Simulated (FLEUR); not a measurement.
# Magnetic state of Mn3Si from several starts, part 2 of 3

Aim: find out whether Mn3Si carries moments, and which collinear order costs least.

FLEUR MaX-R8.1; PBE; all-electron FLAPW, Dirac cores, scalar-relativistic bands.

So far, largest spin moment in the muffin-tin sphere (μB): step 2 (start 1: ferro +++) 2.62.

## 4. Order 3, typed as antiferro q=(0,0,1/2) +-+-+-

An opposed order shows whether neighbours prefer unlike signs.

The cell is doubled to 8 atoms to hold this order. The mesh is halved along the doubled vector, so that both cells sample the same points. The k list default-1 (kpts.xml, not shown) is a Γ-centred 10×10×5 mesh.

File inp.xml:

```
<?xml version="1.0" encoding="UTF-8" standalone="no"?>
<fleurInput fleurInputVersion="0.39">
   <comment>
      Mn3Si
   </comment>
   <calculationSetup>
      <cutoffs Kmax="3.6" Gmax="10.8" GmaxXC="10.8" numbands="0"/>
      <scfLoop itmax="90" minDistance="0.00002" maxIterBroyd="15" imix="Anderson" alpha="0.05" precondParam="0.0" spinf="2.0" sdNocoIR="T"/>
      <coreElectrons ctail="T" frcor="F" kcrel="0" coretail_lmax="0"/>
      <xcFunctional name="pbe" relativisticCorrections="F"/>
      <magnetism jspins="2"/>
      <soc l_soc="F" theta="0.0" phi="0.0" spav="F"/>
      <expertModes spex="0" secvar="F"/>
      <geometryOptimization l_f="F" forcealpha="1.0" forcemix="BFGS" epsdisp="0.00001" epsforce="0.00001"/>
      <ldaU l_linMix="F" mixParam="0.05" spinf="1.0"/>
   </calculationSetup>
   <cell>
      <bzIntegration valenceElectrons="98.0" mode="hist" fermiSmearingEnergy="0.00367493">
         <kPointListSelection listName="default-1"/>
         <xi:include xmlns:xi="http://www.w3.org/2001/XInclude" href="kpts.xml"> </xi:include>
      </bzIntegration>
      <xi:include xmlns:xi="http://www.w3.org/2001/XInclude" href="sym.xml"> </xi:include>
      <bulkLattice scale="1.0">
         <bravaisMatrix>
            <row-1>    0.0000000000000000     5.4065064424806000     5.4065064424806000</row-1>
            <row-2>    5.4065064424806000     0.0000000000000000     5.4065064424806000</row-2>
            <row-3>   10.8130128849611999    10.8130128849611999     0.0000000000000000</row-3>
         </bravaisMatrix>
      </bulkLattice>
   </cell>
   <atomSpecies>
      <species name="Manganese 3.500" element="Mn" atomicNumber="25">
         <mtSphere radius="2.28" gridPoints="753" logIncrement="0.016"/>
         <atomicCutoffs lmax="8" lnonsphr="6"/>
         <electronConfig flipSpins="F">
            <coreConfig>(1s1/2) (2s1/2) (2p1/2) (2p3/2)</coreConfig>
            <valenceConfig>(3s1/2) (3p1/2) (3p3/2) (4s1/2) (3d3/2) (3d5/2)</valenceConfig>
            <stateOccupation state="(3d3/2)" spinUp="1.25" spinDown="0.75"/>
            <stateOccupation state="(3d5/2)" spinUp="3.0" spinDown="0.0"/>
         </electronConfig>
         <energyParameters s="4" p="4" d="3" f="4"/>
         <lo type="SCLO" l="0" n="3" eDeriv="0"/>
         <lo type="SCLO" l="1" n="3" eDeriv="0"/>
      </species>
      <species name="Manganese -3.500" element="Mn" atomicNumber="25">
         <mtSphere radius="2.28" gridPoints="753" logIncrement="0.016"/>
         <atomicCutoffs lmax="8" lnonsphr="6"/>
         <electronConfig flipSpins="F">
            <coreConfig>(1s1/2) (2s1/2) (2p1/2) (2p3/2)</coreConfig>
            <valenceConfig>(3s1/2) (3p1/2) (3p3/2) (4s1/2) (3d3/2) (3d5/2)</valenceConfig>
            <stateOccupation state="(3d3/2)" spinUp="0.75" spinDown="1.25"/>
            <stateOccupation state="(3d5/2)" spinUp="0.0" spinDown="3.0"/>
         </electronConfig>
         <energyParameters s="4" p="4" d="3" f="4"/>
         <lo type="SCLO" l="0" n="3" eDeriv="0"/>
         <lo type="SCLO" l="1" n="3" eDeriv="0"/>
      </species>
      <species name="Silicon (Si)" element="Si" atomicNumber="14">
         <mtSphere radius="2.28" gridPoints="753" logIncrement="0.015"/>
         <atomicCutoffs lmax="8" lnonsphr="6"/>
         <electronConfig flipSpins="F">
            <coreConfig>(1s1/2) (2s1/2) (2p1/2) (2p3/2)</coreConfig>
            <valenceConfig>(3s1/2) (3p1/2) (3p3/2)</valenceConfig>
            <stateOccupation state="(3p1/2)" spinUp="0.333333" spinDown="0.333333"/>
            <stateOccupation state="(3p3/2)" spinUp="0.666667" spinDown="0.666667"/>
         </electronConfig>
         <energyParameters s="3" p="3" d="3" f="4"/>
      </species>
   </atomSpecies>
   <atomGroups>
      <atomGroup species="Manganese 3.500">
         <relPos label="                   1">1.000/2.000 1.000/2.000 .0000000000</relPos>
         <force calculate="T" relaxXYZ="TTT"/>
      </atomGroup>
      <atomGroup species="Manganese -3.500">
         <relPos label="                   2">1.000/2.000 1.000/2.000 1.000/2.000</relPos>
         <force calculate="T" relaxXYZ="TTT"/>
      </atomGroup>
      <atomGroup species="Manganese 3.500">
         <relPos label="                   3">1.000/4.000 1.000/4.000 -1.000/8.000</relPos>
         <relPos label="                   5">-1.000/4.000 -1.000/4.000 1.000/8.000</relPos>
         <force calculate="T" relaxXYZ="TTT"/>
      </atomGroup>
      <atomGroup species="Manganese -3.500">
         <relPos label="                   4">1.000/4.000 1.000/4.000 3.000/8.000</relPos>
         <relPos label="                   6">-1.000/4.000 -1.000/4.000 -3.000/8.000</relPos>
         <force calculate="T" relaxXYZ="TTT"/>
      </atomGroup>
      <atomGroup species="Silicon (Si)">
         <relPos label="                   7">.0000000000 .0000000000 -1.000/4.000</relPos>
         <relPos label="                   8">.0000000000 .0000000000 1.000/4.000</relPos>
         <force calculate="T" relaxXYZ="TTT"/>
      </atomGroup>
   </atomGroups>
   <output dos="F" band="F" slice="F">
      <bandDOS minEnergy="-.5*Htr" maxEnergy="0.5*Htr" sigma="0.015" storeEVData="T"/>
      <plotting iplot="0" polar="F">
         <plot TwoD="T" vec1="  1.0  0.0  0.0" vec2="  0.0  1.0  0.0" vec3="  0.0  0.0  1.0" zero="  0.0  0.0  0.0" file="plot"/>
      </plotting>
      <moessbauerParams electricFieldGradient="F" isomerShift="F" coreHyperfine="F" valenceHyperfine="F"/>
   </output>
</fleurInput>
```

File crystal.txt:

```
Mn3Si
&input film=F cartesian=F /
0.00000000000  2.86100000000  2.86100000000
2.86100000000  0.00000000000  2.86100000000
5.72200000000  5.72200000000  0.00000000000
1.8897261246
1.0 1.0 1.0

8
25 0.50000000000  0.50000000000  0.25000000000 : 3.500
25 0.50000000000  0.50000000000  0.75000000000 : -3.500
25 0.25000000000  0.25000000000  0.12500000000 : 3.500
25 0.25000000000  0.25000000000  0.62500000000 : -3.500
25 0.75000000000  0.75000000000  0.37500000000 : 3.500
25 0.75000000000  0.75000000000  0.87500000000 : -3.500
14 0.00000000000  0.00000000000  0.00000000000
14 0.00000000000  0.00000000000  0.50000000000

&kpt div1=10 div2=10 div3=5 gamma=T /
```

Launch:

```
$ OMP_NUM_THREADS=1 inpgen -f crystal.txt > inpgen.log  # inp.xml is then edited as shown
$ OMP_NUM_THREADS=1 mpirun -n 4 fleur_MPI > fleur.log
```

Output:

```text
[banner, memory and clock lines left out]
Welcome to FLEUR        (www.flapw.de)
      MaX-Release 8.1          (www.max-centre.eu)

 ========== k-point set info ==========
 Selected k-point list: default-1
 k-point list type: mesh
 0 x 0 x 0
 Number of k points: 144

 [... set-up left out ...]
 Iteration:     1   Distance:      23.51995180 me/bohr^3
 Iteration:     2   Distance:      22.51915432 me/bohr^3
 Iteration:     3   Distance:      19.26277586 me/bohr^3
 Iteration:     4   Distance:      10.33834876 me/bohr^3
 Iteration:     5   Distance:      13.11768252 me/bohr^3
[...]
<sumOfEigenvalues value="    -4334.2999063730">
               <coreElectrons value="-4270.4900817445"/>
               <valenceElectrons value="-63.8098246285"/>
            </sumOfEigenvalues>
         [... left out ...]
            <freeEnergy value="-7532.0953037314"/>
            <extrapolationTo0K value="-7532.0908507581"/>
         </totalEnergy>
         <densityConvergence units="me/bohr^3">
            <chargeDensity spin="1" distance="0.0000144454"/>
            <chargeDensity spin="2" distance="0.0000120760"/>
            <overallChargeDensity distance="0.0000185022"/>
            <spinDensity distance="0.0000191486"/>
         </densityConvergence>
      </iteration>
```

Elapsed: 20 min, on 4 MPI ranks of Arm Neoverse V1, shared host; peak memory 0.56 GiB.

Spin moment in the muffin-tin sphere by atom:

| atom | spin moment in the muffin-tin sphere (μB) |
| --- | --- |
| Mn1 | 2.34 |
| Mn2 | -2.34 |
| Mn3 | -0.55 |
| Mn4 | 0.55 |
| Mn5 | -0.55 |
| Mn6 | 0.55 |
| Si7 | 0.00 |
| Si8 | 0.00 |

This step gave:

```yaml
free_energy: -204958.7546 eV
program_s_band_gap_on_this_mesh_in_a_metal_only_a_level_spacing: 2.66e-6 eV
magnetization: 0 μB
final_state: antiferromagnetic
```

The typed pattern was not kept: a seeded moment turned or collapsed.

It lies 9.43 meV a seeded atom over the first start, and its largest moment is 2.34 μB against 2.62 μB.

## 5. Start 4: antiferro q=(0,0,1/2) +-+--+

Reversing part of the moments tests the sign of the couplings between them.

This order needs a doubled cell of 8 atoms. The mesh is halved along the doubled vector, so that both cells sample the same points.

Changes to inp.xml since step 4:

```diff
@@ -71,3 +71,3 @@
       <atomGroup species="Manganese 3.500">
-         <relPos label="                   1">1.000/2.000 1.000/2.000 .0000000000</relPos>
+         <relPos label="                   1">1.000/2.000 1.000/2.000 1.000/4.000</relPos>
          <force calculate="T" relaxXYZ="TTT"/>
@@ -75,3 +75,3 @@
       <atomGroup species="Manganese -3.500">
-         <relPos label="                   2">1.000/2.000 1.000/2.000 1.000/2.000</relPos>
+         <relPos label="                   2">1.000/2.000 1.000/2.000 -1.000/4.000</relPos>
          <force calculate="T" relaxXYZ="TTT"/>
@@ -79,4 +79,3 @@
       <atomGroup species="Manganese 3.500">
-         <relPos label="                   3">1.000/4.000 1.000/4.000 -1.000/8.000</relPos>
-         <relPos label="                   5">-1.000/4.000 -1.000/4.000 1.000/8.000</relPos>
+         <relPos label="                   3">1.000/4.000 1.000/4.000 1.000/8.000</relPos>
          <force calculate="T" relaxXYZ="TTT"/>
@@ -84,4 +83,11 @@
       <atomGroup species="Manganese -3.500">
-         <relPos label="                   4">1.000/4.000 1.000/4.000 3.000/8.000</relPos>
-         <relPos label="                   6">-1.000/4.000 -1.000/4.000 -3.000/8.000</relPos>
+         <relPos label="                   4">1.000/4.000 1.000/4.000 -3.000/8.000</relPos>
+         <force calculate="T" relaxXYZ="TTT"/>
+      </atomGroup>
+      <atomGroup species="Manganese -3.500">
+         <relPos label="                   5">-1.000/4.000 -1.000/4.000 3.000/8.000</relPos>
+         <force calculate="T" relaxXYZ="TTT"/>
+      </atomGroup>
+      <atomGroup species="Manganese 3.500">
+         <relPos label="                   6">-1.000/4.000 -1.000/4.000 -1.000/8.000</relPos>
          <force calculate="T" relaxXYZ="TTT"/>
@@ -89,4 +95,7 @@
       <atomGroup species="Silicon (Si)">
-         <relPos label="                   7">.0000000000 .0000000000 -1.000/4.000</relPos>
-         <relPos label="                   8">.0000000000 .0000000000 1.000/4.000</relPos>
+         <relPos label="                   7">.0000000000 .0000000000 .0000000000</relPos>
+         <force calculate="T" relaxXYZ="TTT"/>
+      </atomGroup>
+      <atomGroup species="Silicon (Si)">
+         <relPos label="                   8">.0000000000 .0000000000 1.000/2.000</relPos>
          <force calculate="T" relaxXYZ="TTT"/>
```

Changes to crystal.txt since step 4:

```diff
@@ -13,4 +13,4 @@
 25 0.25000000000  0.25000000000  0.62500000000 : -3.500
-25 0.75000000000  0.75000000000  0.37500000000 : 3.500
-25 0.75000000000  0.75000000000  0.87500000000 : -3.500
+25 0.75000000000  0.75000000000  0.37500000000 : -3.500
+25 0.75000000000  0.75000000000  0.87500000000 : 3.500
 14 0.00000000000  0.00000000000  0.00000000000
```

Output:

```text
[banner, memory and clock lines left out]
Welcome to FLEUR        (www.flapw.de)
      MaX-Release 8.1          (www.max-centre.eu)

 ========== k-point set info ==========
 Selected k-point list: default-1
 k-point list type: mesh
 0 x 0 x 0
 Number of k points: 144

 [... set-up left out ...]
 Iteration:     1   Distance:      22.62388192 me/bohr^3
 Iteration:     2   Distance:      21.44513479 me/bohr^3
 Iteration:     3   Distance:      17.96849687 me/bohr^3
 Iteration:     4   Distance:      10.54756833 me/bohr^3
 Iteration:     5   Distance:       8.96570151 me/bohr^3
[...]
<sumOfEigenvalues value="    -4334.3002467366">
               <coreElectrons value="-4270.4904277390"/>
               <valenceElectrons value="-63.8098189976"/>
            </sumOfEigenvalues>
         [... left out ...]
            <freeEnergy value="-7532.0953036846"/>
            <extrapolationTo0K value="-7532.0908494499"/>
         </totalEnergy>
         <densityConvergence units="me/bohr^3">
            <chargeDensity spin="1" distance="0.0059949009"/>
            <chargeDensity spin="2" distance="0.0053932604"/>
            <overallChargeDensity distance="0.0038485645"/>
            <spinDensity distance="0.0107350240"/>
         </densityConvergence>
      </iteration>
```

Run time: 25 min. Hardware: 4 MPI ranks; peak memory 0.85 GiB.

The run was cut off at its time limit.

After 59 cycles the density distance stands at 0.011 me/bohr³, above the threshold of 2e-05.

## 6. Start 5: antiferro q=(0,0,1/2) +--+-+

Reversing part of the moments tests the sign of the couplings between them.

The cell is doubled to 8 atoms to hold this order. The mesh is halved along the doubled vector, so that both cells sample the same points.

Changes to inp.xml since step 5:

```diff
@@ -71,3 +71,3 @@
       <atomGroup species="Manganese 3.500">
-         <relPos label="                   1">1.000/2.000 1.000/2.000 1.000/4.000</relPos>
+         <relPos label="                   1">1.000/2.000 1.000/2.000 .0000000000</relPos>
          <force calculate="T" relaxXYZ="TTT"/>
@@ -75,3 +75,8 @@
       <atomGroup species="Manganese -3.500">
-         <relPos label="                   2">1.000/2.000 1.000/2.000 -1.000/4.000</relPos>
+         <relPos label="                   2">1.000/2.000 1.000/2.000 1.000/2.000</relPos>
+         <force calculate="T" relaxXYZ="TTT"/>
+      </atomGroup>
+      <atomGroup species="Manganese -3.500">
+         <relPos label="                   3">1.000/4.000 1.000/4.000 -1.000/8.000</relPos>
+         <relPos label="                   5">-1.000/4.000 -1.000/4.000 1.000/8.000</relPos>
          <force calculate="T" relaxXYZ="TTT"/>
@@ -79,15 +84,4 @@
       <atomGroup species="Manganese 3.500">
-         <relPos label="                   3">1.000/4.000 1.000/4.000 1.000/8.000</relPos>
-         <force calculate="T" relaxXYZ="TTT"/>
-      </atomGroup>
-      <atomGroup species="Manganese -3.500">
-         <relPos label="                   4">1.000/4.000 1.000/4.000 -3.000/8.000</relPos>
-         <force calculate="T" relaxXYZ="TTT"/>
-      </atomGroup>
-      <atomGroup species="Manganese -3.500">
-         <relPos label="                   5">-1.000/4.000 -1.000/4.000 3.000/8.000</relPos>
-         <force calculate="T" relaxXYZ="TTT"/>
-      </atomGroup>
-      <atomGroup species="Manganese 3.500">
-         <relPos label="                   6">-1.000/4.000 -1.000/4.000 -1.000/8.000</relPos>
+         <relPos label="                   4">1.000/4.000 1.000/4.000 3.000/8.000</relPos>
+         <relPos label="                   6">-1.000/4.000 -1.000/4.000 -3.000/8.000</relPos>
          <force calculate="T" relaxXYZ="TTT"/>
@@ -95,7 +89,4 @@
       <atomGroup species="Silicon (Si)">
-         <relPos label="                   7">.0000000000 .0000000000 .0000000000</relPos>
-         <force calculate="T" relaxXYZ="TTT"/>
-      </atomGroup>
-      <atomGroup species="Silicon (Si)">
-         <relPos label="                   8">.0000000000 .0000000000 1.000/2.000</relPos>
+         <relPos label="                   7">.0000000000 .0000000000 -1.000/4.000</relPos>
+         <relPos label="                   8">.0000000000 .0000000000 1.000/4.000</relPos>
          <force calculate="T" relaxXYZ="TTT"/>
```

Changes to crystal.txt since step 5:

```diff
@@ -11,4 +11,4 @@
 25 0.50000000000  0.50000000000  0.75000000000 : -3.500
-25 0.25000000000  0.25000000000  0.12500000000 : 3.500
-25 0.25000000000  0.25000000000  0.62500000000 : -3.500
+25 0.25000000000  0.25000000000  0.12500000000 : -3.500
+25 0.25000000000  0.25000000000  0.62500000000 : 3.500
 25 0.75000000000  0.75000000000  0.37500000000 : -3.500
```

Output:

```text
[banner, memory and clock lines left out]
Welcome to FLEUR        (www.flapw.de)
      MaX-Release 8.1          (www.max-centre.eu)

 ========== k-point set info ==========
 Selected k-point list: default-1
 k-point list type: mesh
 0 x 0 x 0
 Number of k points: 144

 [... set-up left out ...]
 Iteration:     1   Distance:      24.49747518 me/bohr^3
 Iteration:     2   Distance:      23.33755504 me/bohr^3
 Iteration:     3   Distance:      13.55417196 me/bohr^3
 Iteration:     4   Distance:      11.35876474 me/bohr^3
 Iteration:     5   Distance:       9.23168246 me/bohr^3
[...]
<sumOfEigenvalues value="    -4334.2999061139">
               <coreElectrons value="-4270.4900811149"/>
               <valenceElectrons value="-63.8098249989"/>
            </sumOfEigenvalues>
         [... left out ...]
            <freeEnergy value="-7532.0953037279"/>
            <extrapolationTo0K value="-7532.0908507545"/>
         </totalEnergy>
         <densityConvergence units="me/bohr^3">
            <chargeDensity spin="1" distance="0.0000062717"/>
            <chargeDensity spin="2" distance="0.0000050999"/>
            <overallChargeDensity distance="0.0000091849"/>
            <spinDensity distance="0.0000068062"/>
         </densityConvergence>
      </iteration>
```

Wall time 13 min (4 MPI ranks); peak memory 0.55 GiB; 52 min of CPU time.

This step gave:

| Item | Value |
| --- | --- |
| free energy | -204958.7546 eV |
| program's band gap on this mesh (in a metal only a level spacing) | 1.08e-6 eV |
| magnetization | 0 μB |
| final state | antiferromagnetic |
| largest moment | 2.338 μB |

It lies 9.43 meV a seeded atom over the first start, and its largest moment is 2.34 μB against 2.62 μB.

(Continued in part 3 of 3.)

[Logs and program files are shortened in this print: banners, set-up blocks, solver, clock and traceback lines can be left out without a mark of their own.]

[Logs are printed without paths, hosts, clocks, repeated set-up lines and the standing remarks that a program may print on its own settings, such as how far it seeks lower states.]

[Hosts, paths, dates, database ids (printed as entryN), source tags and the programs' standing remarks are cut or masked in the printed files.]

[Where a cell is said to come from a database of computed structures, the database is the Materials Project.]
